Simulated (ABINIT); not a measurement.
# KCl (Pm-3m): a self-consistent loop beyond G0W0, cycle by cycle, part 2 of 3

Aim: iterate the self-energy on KCl (Pm-3m) and follow the gap from cycle to cycle.

ABINIT 10.8.3; LDA and many-body steps on it, plane waves. Known limits of the many-body steps: not at the basis limit; coarse k mesh.

So far. Step 5 (evGW0, cycle 1): Against G0W0 in ABINIT (4×4×4 mesh, 76 bands, screening to 130.6 eV, Godby-Needs plasmon pole), the gap moves by +0.646 eV. This first cycle still uses the starting levels; it takes the full correction, at all points of the mesh, and its linearised value is 7.403 eV. Step 6 (evGW0, cycle 2): Against the cycle before, the gap moves by −0.201 eV.

## 7. evGW0, cycle 3

Level of this step: evGW0 on LDA, plane waves, norm-conserving pseudopotentials (ABINIT).

run.abi reads:

```
acell 3*1.0 Angstrom
rprim 
  3.839196000000 0.000000000000 0.000000000000
  0.000000000000 3.839196000000 0.000000000000
  0.000000000000 0.000000000000 3.839196000000
ntypat 2
znucl 19 17
natom 2
typat 1 2
xred 
  0.000000000000 0.000000000000 0.000000000000
  0.500000000000 0.500000000000 0.500000000000
pp_dirpath "pseudos"
pseudos "K.upf, Cl.upf"
ecut 32
ngkpt 4 4 4
nshiftk 1
shiftk 0 0 0
kptopt 1
chksymbreak 0
istwfk *1
occopt 1
irdwfk 1
optdriver 4
nband 76
gwcalctyp 10
ecutsigx 32
symsigma 1
nkptgw 10
kptgw 
  0.0000000000 0.0000000000 0.0000000000
  0.2500000000 0.0000000000 0.0000000000
  0.5000000000 0.0000000000 0.0000000000
  0.2500000000 0.2500000000 0.0000000000
  0.5000000000 0.2500000000 0.0000000000
  0.5000000000 0.5000000000 0.0000000000
  0.2500000000 0.2500000000 0.2500000000
  0.5000000000 0.2500000000 0.2500000000
  0.5000000000 0.5000000000 0.2500000000
  0.5000000000 0.5000000000 0.5000000000
bdgw 
  1 14
  1 14
  1 14
  1 14
  1 14
  1 14
  1 14
  1 14
  1 14
  1 14
ecuteps 4.8
irdscr 1
ppmodel 1
irdqps 1
indata_prefix "in"
outdata_prefix "out"
tmpdata_prefix "tmp"
```

Launch:

```
OMP_NUM_THREADS=1 mpirun -n 4 abinit run.abi > log
```

The program printed:

```text
.Version 10.8.3 of ABINIT. v10.8.2 released Aug 2026.

 Symmetries : space group Pm -3 m (#221); Bravais cP (primitive cubic)
[... echo of the input left out ...]
== DATASET  1 ==================================================================
-   mpi_nproc: 4, omp_nthreads: 1 (-1 if OMP is not activated)

--- !DatasetInfo
iteration_state: {dtset: 1, }
dimensions: {natom: 2, nkpt: 10, mband: 76, nsppol: 1, nspinor: 1, nspden: 1, mpw: 3362, }
cutoff_energies: {ecut:  32.0, pawecutdg:  -1.0, }
[...]
.  kptgw no:  3; Maximum DeltaE = (   3.248   0.223) for band index:  1
[...]
.  kptgw no:  9; Maximum DeltaE = (   3.075   0.045) for band index:  1
.  kptgw no: 10; Maximum DeltaE = (   2.947   0.090) for band index:  1

== END DATASET(S) ==============================================================
================================================================================

 -outvars: echo values of variables after computation  --------
           etotal      0.0000000000E+00
            nband          76
             nkpt          10
          spgroup         221
 [... the other variables as echoed above ...]

 Calculation completed.
```

Run time: 1.7 min. Hardware: 4 MPI ranks of Arm Neoverse V1, shared host; peak memory 1.2 GiB; 6.9 min of CPU time.

This step gave:

```
quasiparticle gap on the mesh                         : 7.866 eV
gap of the density functional on the mesh             : 4.364 eV
k of the valence top                                  : 0.5, 0.5, 0
k of the conduction bottom                            : 0, 0, 0
least direct quasiparticle gap on the computed points : 8.101 eV
```

Against the cycle before, the gap moves by +0.018 eV.

## 8. evGW0, cycle 4

run.abi is that of step 7.

The program printed:

```text
.Version 10.8.3 of ABINIT. v10.8.2 released Aug 2026.

 Symmetries : space group Pm -3 m (#221); Bravais cP (primitive cubic)
[... echo of the input left out ...]
== DATASET  1 ==================================================================
-   mpi_nproc: 4, omp_nthreads: 1 (-1 if OMP is not activated)

--- !DatasetInfo
iteration_state: {dtset: 1, }
dimensions: {natom: 2, nkpt: 10, mband: 76, nsppol: 1, nspinor: 1, nspden: 1, mpw: 3362, }
cutoff_energies: {ecut:  32.0, pawecutdg:  -1.0, }
[...]
.  kptgw no:  3; Maximum DeltaE = (  -6.827  -0.132) for band index:  1
[...]
.  kptgw no:  9; Maximum DeltaE = (  -6.385  -0.041) for band index:  1
.  kptgw no: 10; Maximum DeltaE = (  -5.747  -0.227) for band index:  1

== END DATASET(S) ==============================================================
================================================================================

 -outvars: echo values of variables after computation  --------
           etotal      0.0000000000E+00
            nband          76
             nkpt          10
          spgroup         221
 [... the other variables as echoed above ...]

 Calculation completed.
```

The job ended after 1.8 min (4 MPI ranks; peak memory 1.2 GiB).

This step gave:

- quasiparticle gap on the mesh: 7.86 eV
- gap of the density functional on the mesh: 4.364 eV
- k of the valence top: 0.5, 0.5, 0
- k of the conduction bottom: 0, 0, 0
- least direct quasiparticle gap on the computed points: 8.095 eV

Against the cycle before, the gap moves by −0.006 eV.

## 9. Screening, 4×4×4 mesh, 76 bands, screening to 130.6 eV

This step: RPA screening on LDA, plane waves, norm-conserving pseudopotentials.

run.abi reads:

```
acell 3*1.0 Angstrom
rprim 
  3.839196000000 0.000000000000 0.000000000000
  0.000000000000 3.839196000000 0.000000000000
  0.000000000000 0.000000000000 3.839196000000
ntypat 2
znucl 19 17
natom 2
typat 1 2
xred 
  0.000000000000 0.000000000000 0.000000000000
  0.500000000000 0.500000000000 0.500000000000
pp_dirpath "pseudos"
pseudos "K.upf, Cl.upf"
ecut 32
ngkpt 4 4 4
nshiftk 1
shiftk 0 0 0
kptopt 1
chksymbreak 0
istwfk *1
occopt 1
irdwfk 1
optdriver 3
nband 76
ecuteps 4.8
inclvkb 2
awtr 1
symchi 1
gwcalctyp 10
mbpt_sciss 3.727 eV
nqptdm 1
qptdm 
  0 0 0
indata_prefix "in"
outdata_prefix "out"
tmpdata_prefix "tmp"
```

The program printed:

```text
.Version 10.8.3 of ABINIT. v10.8.2 released Aug 2026.

 Symmetries : space group Pm -3 m (#221); Bravais cP (primitive cubic)
[... echo of the input left out ...]
== DATASET  1 ==================================================================
-   mpi_nproc: 4, omp_nthreads: 1 (-1 if OMP is not activated)

--- !DatasetInfo
iteration_state: {dtset: 1, }
dimensions: {natom: 2, nkpt: 10, mband: 76, nsppol: 1, nspinor: 1, nspden: 1, mpw: 3362, }
cutoff_energies: {ecut:  32.0, pawecutdg:  -1.0, }
electrons: {nelect:   1.60000000E+01, charge:   0.00000000E+00, occopt:   1.00000000E+00, tsmear:   1.00000000E-02, }

 SCREENING: Calculation of the susceptibility and dielectric matrices

 Based on a program developped by R.W. Godby, V. Olevano, G. Onida, and L. Reining.
 Incorporated in ABINIT by V. Olevano, G.-M. Rignanese, and M. Torrent.
.Using double precision arithmetic ; gwpc =  8

[... cell and pseudopotentials left out ...]
--------------------------------------------------------------------------------

 ==== K-mesh for the wavefunctions ====
 Number of points in the irreducible wedge :    10
[... list of points left out ...]
 Together with 48 symmetry operations and time-reversal symmetry
 yields    64 points in the full Brillouin Zone.

 ==== Q-mesh for the screening function ====
 Number of points in the irreducible wedge :    10
[... list of points left out ...]
 Together with 48 symmetry operations and time-reversal symmetry
 yields    64 points in the full Brillouin Zone.

 setmesh: FFT mesh size selected  =    25x   25x   25
          total number of points  =        15625

 vcoul_init : cutoff-mode = AUXILIARY_FUNCTION
 q-points for optical limit:   1
     1)      0.000010    0.000020    0.000030

 Dielectric matrix will be calculated only for some
 selected q points provided by the user through the input variables
 nqptdm and qptdm

- screening: taking advantage of time-reversal symmetry
- Maximum band index for partially occupied states nbvw = 8
- Remaining bands to be divided among processors   nbcw = 68
- Number of bands treated by each node ~17

 rdqps: reading QP wavefunctions of the previous step
        looking for file in_QPS
 file not found, 1st iteration initialized with KS eigenelements

 screening : performing a first self-consistency
 update of the energies in W by a scissor operator
 applying a scissor operator of [eV] :   3.727

 Number of electrons calculated from density =   16.0000; Expected =   16.0000
 average of density, n =  0.041899
 r_s =    1.7861
 omega_plasma =   19.7450 [eV]

 calculating chi0 at frequencies [eV] :
  1    0.000000E+00    0.000000E+00
  2    0.000000E+00    1.974499E+01

--------------------------------------------------------------------------------
  q-point number  1        q = ( 0.000000, 0.000000, 0.000000) [r.l.u.]
--------------------------------------------------------------------------------
[... chi0 elements left out ...]
 For q-point:  0.000010 0.000020 0.000030
  dielectric constant =   2.1417
  dielectric constant without local fields =   2.4315

  Average fulfillment of the sum rule on Im[epsilon] for q-point    1 :     73.74  [%]
[... wings left out ...]
== END DATASET(S) ==============================================================
================================================================================

 -outvars: echo values of variables after computation  --------
           etotal      0.0000000000E+00
            nband          76
             nkpt          10
          spgroup         221
 [... the other variables as echoed above ...]

 Calculation completed.
```

Run time: 4.2 s. Hardware: 4 MPI ranks; peak memory 0.49 GiB.

This step gave:

```yaml
eps_infinity_with_local_fields_on_this_mesh_along_the_program_s_q_direction: 2.142
the_same_without_local_fields: 2.432
plasma_frequency: 19.75 eV
plane_waves_in_the_screening_matrix: 179
```

This screening uses the functional's bands under a rigid shift, the mean opening of the cycle before.

## 10. Screening, 4×4×4 mesh, 76 bands, screening to 130.6 eV

This step: RPA screening on LDA from quasiparticle energies, plane waves, norm-conserving pseudopotentials.

Edit run.abi of step 9 so:

```diff
@@ -29,7 +29,15 @@
 symchi 1
+irdqps 1
 gwcalctyp 10
-mbpt_sciss 3.727 eV
-nqptdm 1
+nqptdm 9
 qptdm 
-  0 0 0
+  0.2500000000 0.0000000000 0.0000000000
+  0.5000000000 0.0000000000 0.0000000000
+  0.2500000000 0.2500000000 0.0000000000
+  0.5000000000 0.2500000000 0.0000000000
+  0.5000000000 0.5000000000 0.0000000000
+  0.2500000000 0.2500000000 0.2500000000
+  0.5000000000 0.2500000000 0.2500000000
+  0.5000000000 0.5000000000 0.2500000000
+  0.5000000000 0.5000000000 0.5000000000
 indata_prefix "in"
```

mrgscr.stdin reads:

```
2
merged
q0_SCR
out_SCR
1
```

Launch:

```
OMP_NUM_THREADS=1 mpirun -n 4 abinit run.abi > log; mrgscr < mrgscr.stdin
```

The program printed:

```text
.Version 10.8.3 of ABINIT. v10.8.2 released Aug 2026.

 Symmetries : space group Pm -3 m (#221); Bravais cP (primitive cubic)
[... echo of the input left out ...]
== DATASET  1 ==================================================================
-   mpi_nproc: 4, omp_nthreads: 1 (-1 if OMP is not activated)

--- !DatasetInfo
iteration_state: {dtset: 1, }
dimensions: {natom: 2, nkpt: 10, mband: 76, nsppol: 1, nspinor: 1, nspden: 1, mpw: 3362, }
cutoff_energies: {ecut:  32.0, pawecutdg:  -1.0, }
[...]
q-point number  1        q = ( 0.250000, 0.000000, 0.000000) [r.l.u.]
--------------------------------------------------------------------------------
[... chi0 elements left out ...]
  Average fulfillment of the sum rule on Im[epsilon] for q-point    2 :     91.20  [%]

--------------------------------------------------------------------------------
  q-point number  2        q = ( 0.500000, 0.000000, 0.000000) [r.l.u.]
--------------------------------------------------------------------------------
[... chi0 elements left out ...]
  Average fulfillment of the sum rule on Im[epsilon] for q-point    3 :     83.30  [%]

 [... 7 further q-points ...]
```

The job ended after 11 s (4 MPI ranks; peak memory 0.58 GiB).

This step gave:

```
plasma frequency                    : 19.75 eV
plane waves in the screening matrix : 179
```

This screening reads the quasiparticle levels of the cycle before.

## 11. evGW, cycle 1

This step: evGW on LDA, plane waves, norm-conserving pseudopotentials.

Edit run.abi of step 10 so:

```diff
@@ -23,12 +23,10 @@
 irdwfk 1
-optdriver 3
+optdriver 4
 nband 76
-ecuteps 4.8
-inclvkb 2
-awtr 1
-symchi 1
-irdqps 1
 gwcalctyp 10
-nqptdm 9
-qptdm 
+ecutsigx 32
+symsigma 1
+nkptgw 10
+kptgw 
+  0.0000000000 0.0000000000 0.0000000000
   0.2500000000 0.0000000000 0.0000000000
@@ -42,2 +40,17 @@
   0.5000000000 0.5000000000 0.5000000000
+bdgw 
+  1 14
+  1 14
+  1 14
+  1 14
+  1 14
+  1 14
+  1 14
+  1 14
+  1 14
+  1 14
+ecuteps 4.8
+irdscr 1
+ppmodel 1
+irdqps 1
 indata_prefix "in"
```

Launch:

```
OMP_NUM_THREADS=1 mpirun -n 4 abinit run.abi > log
```

The program printed:

```text
.Version 10.8.3 of ABINIT. v10.8.2 released Aug 2026.

 Symmetries : space group Pm -3 m (#221); Bravais cP (primitive cubic)
[... echo of the input left out ...]
== DATASET  1 ==================================================================
-   mpi_nproc: 4, omp_nthreads: 1 (-1 if OMP is not activated)

--- !DatasetInfo
iteration_state: {dtset: 1, }
dimensions: {natom: 2, nkpt: 10, mband: 76, nsppol: 1, nspinor: 1, nspden: 1, mpw: 3362, }
cutoff_energies: {ecut:  32.0, pawecutdg:  -1.0, }
[...]
.  kptgw no:  3; Maximum DeltaE = (  -1.665   0.006) for band index:  5
[...]
.  kptgw no:  9; Maximum DeltaE = (   1.146  -0.314) for band index:  1
.  kptgw no: 10; Maximum DeltaE = (   0.530  -0.996) for band index:  1

== END DATASET(S) ==============================================================
================================================================================

 -outvars: echo values of variables after computation  --------
           etotal      0.0000000000E+00
            nband          76
             nkpt          10
          spgroup         221
 [... the other variables as echoed above ...]

 Calculation completed.
```

The job ended after 1.7 min (4 MPI ranks; peak memory 1.2 GiB; 6.9 min of CPU time).

Numbers from this step:

```yaml
quasiparticle_gap_on_the_mesh: 8.562 eV
gap_of_the_density_functional_on_the_mesh: 4.364 eV
k_of_the_valence_top: 0.5, 0.5, 0
k_of_the_conduction_bottom: 0, 0, 0
least_direct_quasiparticle_gap_on_the_computed_points: 8.799 eV
```

Against G0W0 in ABINIT (4×4×4 mesh, 76 bands, screening to 130.6 eV, Godby-Needs plasmon pole), the gap moves by +1.159 eV.

## 12. Screening, 4×4×4 mesh, 76 bands, screening to 130.6 eV

This step: RPA screening on LDA, plane waves, norm-conserving pseudopotentials.

run.abi reads:

```
acell 3*1.0 Angstrom
rprim 
  3.839196000000 0.000000000000 0.000000000000
  0.000000000000 3.839196000000 0.000000000000
  0.000000000000 0.000000000000 3.839196000000
ntypat 2
znucl 19 17
natom 2
typat 1 2
xred 
  0.000000000000 0.000000000000 0.000000000000
  0.500000000000 0.500000000000 0.500000000000
pp_dirpath "pseudos"
pseudos "K.upf, Cl.upf"
ecut 32
ngkpt 4 4 4
nshiftk 1
shiftk 0 0 0
kptopt 1
chksymbreak 0
istwfk *1
occopt 1
irdwfk 1
optdriver 3
nband 76
ecuteps 4.8
inclvkb 2
awtr 1
symchi 1
gwcalctyp 10
mbpt_sciss 4.475 eV
nqptdm 1
qptdm 
  0 0 0
indata_prefix "in"
outdata_prefix "out"
tmpdata_prefix "tmp"
```

The program printed:

```text
.Version 10.8.3 of ABINIT. v10.8.2 released Aug 2026.

 Symmetries : space group Pm -3 m (#221); Bravais cP (primitive cubic)
[... echo of the input left out ...]
== DATASET  1 ==================================================================
-   mpi_nproc: 4, omp_nthreads: 1 (-1 if OMP is not activated)

--- !DatasetInfo
iteration_state: {dtset: 1, }
dimensions: {natom: 2, nkpt: 10, mband: 76, nsppol: 1, nspinor: 1, nspden: 1, mpw: 3362, }
cutoff_energies: {ecut:  32.0, pawecutdg:  -1.0, }
[...]
[... chi0 elements left out ...]
 For q-point:  0.000010 0.000020 0.000030
  dielectric constant =   2.0891
  dielectric constant without local fields =   2.3584

  Average fulfillment of the sum rule on Im[epsilon] for q-point    1 :     75.51  [%]
[... wings left out ...]
== END DATASET(S) ==============================================================
================================================================================

 -outvars: echo values of variables after computation  --------
           etotal      0.0000000000E+00
            nband          76
             nkpt          10
          spgroup         221
 [... the other variables as echoed above ...]

 Calculation completed.
```

The job ended after 4.2 s (4 MPI ranks; peak memory 0.49 GiB).

Numbers from this step:

```yaml
eps_infinity_with_local_fields_on_this_mesh_along_the_program_s_q_direction: 2.089
the_same_without_local_fields: 2.358
plasma_frequency: 19.75 eV
plane_waves_in_the_screening_matrix: 179
```

This screening uses the functional's bands under a rigid shift, the mean opening of the cycle before.

## 13. Screening, 4×4×4 mesh, 76 bands, screening to 130.6 eV

This step: RPA screening on LDA from quasiparticle energies, plane waves, norm-conserving pseudopotentials.

Edit run.abi of step 12 so:

```diff
@@ -29,7 +29,15 @@
 symchi 1
+irdqps 1
 gwcalctyp 10
-mbpt_sciss 4.475 eV
-nqptdm 1
+nqptdm 9
 qptdm 
-  0 0 0
+  0.2500000000 0.0000000000 0.0000000000
+  0.5000000000 0.0000000000 0.0000000000
+  0.2500000000 0.2500000000 0.0000000000
+  0.5000000000 0.2500000000 0.0000000000
+  0.5000000000 0.5000000000 0.0000000000
+  0.2500000000 0.2500000000 0.2500000000
+  0.5000000000 0.2500000000 0.2500000000
+  0.5000000000 0.5000000000 0.2500000000
+  0.5000000000 0.5000000000 0.5000000000
 indata_prefix "in"
```

mrgscr.stdin is that of step 10.

Launch:

```
OMP_NUM_THREADS=1 mpirun -n 4 abinit run.abi > log; mrgscr < mrgscr.stdin
```

The program printed:

```text
.Version 10.8.3 of ABINIT. v10.8.2 released Aug 2026.

 Symmetries : space group Pm -3 m (#221); Bravais cP (primitive cubic)
[... echo of the input left out ...]
== DATASET  1 ==================================================================
-   mpi_nproc: 4, omp_nthreads: 1 (-1 if OMP is not activated)

--- !DatasetInfo
iteration_state: {dtset: 1, }
dimensions: {natom: 2, nkpt: 10, mband: 76, nsppol: 1, nspinor: 1, nspden: 1, mpw: 3362, }
cutoff_energies: {ecut:  32.0, pawecutdg:  -1.0, }
[...]
q-point number  1        q = ( 0.250000, 0.000000, 0.000000) [r.l.u.]
--------------------------------------------------------------------------------
[... chi0 elements left out ...]
  Average fulfillment of the sum rule on Im[epsilon] for q-point    2 :     94.13  [%]

--------------------------------------------------------------------------------
  q-point number  2        q = ( 0.500000, 0.000000, 0.000000) [r.l.u.]
--------------------------------------------------------------------------------
[... chi0 elements left out ...]
  Average fulfillment of the sum rule on Im[epsilon] for q-point    3 :     85.43  [%]

 [... 7 further q-points ...]
```

The job ended after 11 s (4 MPI ranks; peak memory 0.58 GiB; 44 s of CPU time).

Numbers from this step:

```
plasma frequency                    : 19.75 eV
plane waves in the screening matrix : 179
```

This screening reads the quasiparticle levels of the cycle before.

## 14. evGW, cycle 2

This step: evGW on LDA, plane waves, norm-conserving pseudopotentials.

Edit run.abi of step 13 so:

```diff
@@ -23,12 +23,10 @@
 irdwfk 1
-optdriver 3
+optdriver 4
 nband 76
-ecuteps 4.8
-inclvkb 2
-awtr 1
-symchi 1
-irdqps 1
 gwcalctyp 10
-nqptdm 9
-qptdm 
+ecutsigx 32
+symsigma 1
+nkptgw 10
+kptgw 
+  0.0000000000 0.0000000000 0.0000000000
   0.2500000000 0.0000000000 0.0000000000
@@ -42,2 +40,17 @@
   0.5000000000 0.5000000000 0.5000000000
+bdgw 
+  1 14
+  1 14
+  1 14
+  1 14
+  1 14
+  1 14
+  1 14
+  1 14
+  1 14
+  1 14
+ecuteps 4.8
+irdscr 1
+ppmodel 1
+irdqps 1
 indata_prefix "in"
```

Launch:

```
OMP_NUM_THREADS=1 mpirun -n 4 abinit run.abi > log
```

The program printed:

```text
.Version 10.8.3 of ABINIT. v10.8.2 released Aug 2026.

 Symmetries : space group Pm -3 m (#221); Bravais cP (primitive cubic)
[... echo of the input left out ...]
== DATASET  1 ==================================================================
-   mpi_nproc: 4, omp_nthreads: 1 (-1 if OMP is not activated)

--- !DatasetInfo
iteration_state: {dtset: 1, }
dimensions: {natom: 2, nkpt: 10, mband: 76, nsppol: 1, nspinor: 1, nspden: 1, mpw: 3362, }
cutoff_energies: {ecut:  32.0, pawecutdg:  -1.0, }
[...]
.  kptgw no:  3; Maximum DeltaE = (  -3.332  -0.066) for band index:  1
[...]
.  kptgw no:  9; Maximum DeltaE = (  -3.254  -0.048) for band index:  1
.  kptgw no: 10; Maximum DeltaE = (  -2.905  -0.129) for band index:  1

== END DATASET(S) ==============================================================
================================================================================

 -outvars: echo values of variables after computation  --------
           etotal      0.0000000000E+00
            nband          76
             nkpt          10
          spgroup         221
 [... the other variables as echoed above ...]

 Calculation completed.
```

Wall time 1.7 min (4 MPI ranks); peak memory 1.2 GiB; 6.9 min of CPU time.

This step gave:

```
quasiparticle gap on the mesh                         : 8.659 eV
gap of the density functional on the mesh             : 4.364 eV
k of the valence top                                  : 0.5, 0.5, 0
k of the conduction bottom                            : 0, 0, 0
least direct quasiparticle gap on the computed points : 8.896 eV
```

Against the cycle before, the gap moves by +0.097 eV.

(Continued in part 3 of 3.)

[Paths, hosts, dates, memory and timing lines, banners, echoed tables and standing remarks are left out of the program output.]

[Logs are printed without paths, hosts, clocks, repeated set-up lines and the standing remarks that a program may print on its own settings, such as how far it seeks lower states.]

[Runs of the session that timed out or met a known fault of the program may be left out.]

[Hosts, paths, dates, database ids (printed as entryN), source tags and the programs' standing remarks are cut or masked in the printed files.]

[G0W0 gaps are taken among the corrected bands and points alone; a level outside them can change the order at an edge.]

[Where the unnamed code stands beside ABINIT at settings called matched, ABINIT's density can come from a denser mesh and the files from another edition; pairs whose starting gaps differed by over 0.03 eV were left out, so agreement reads better than it is.]
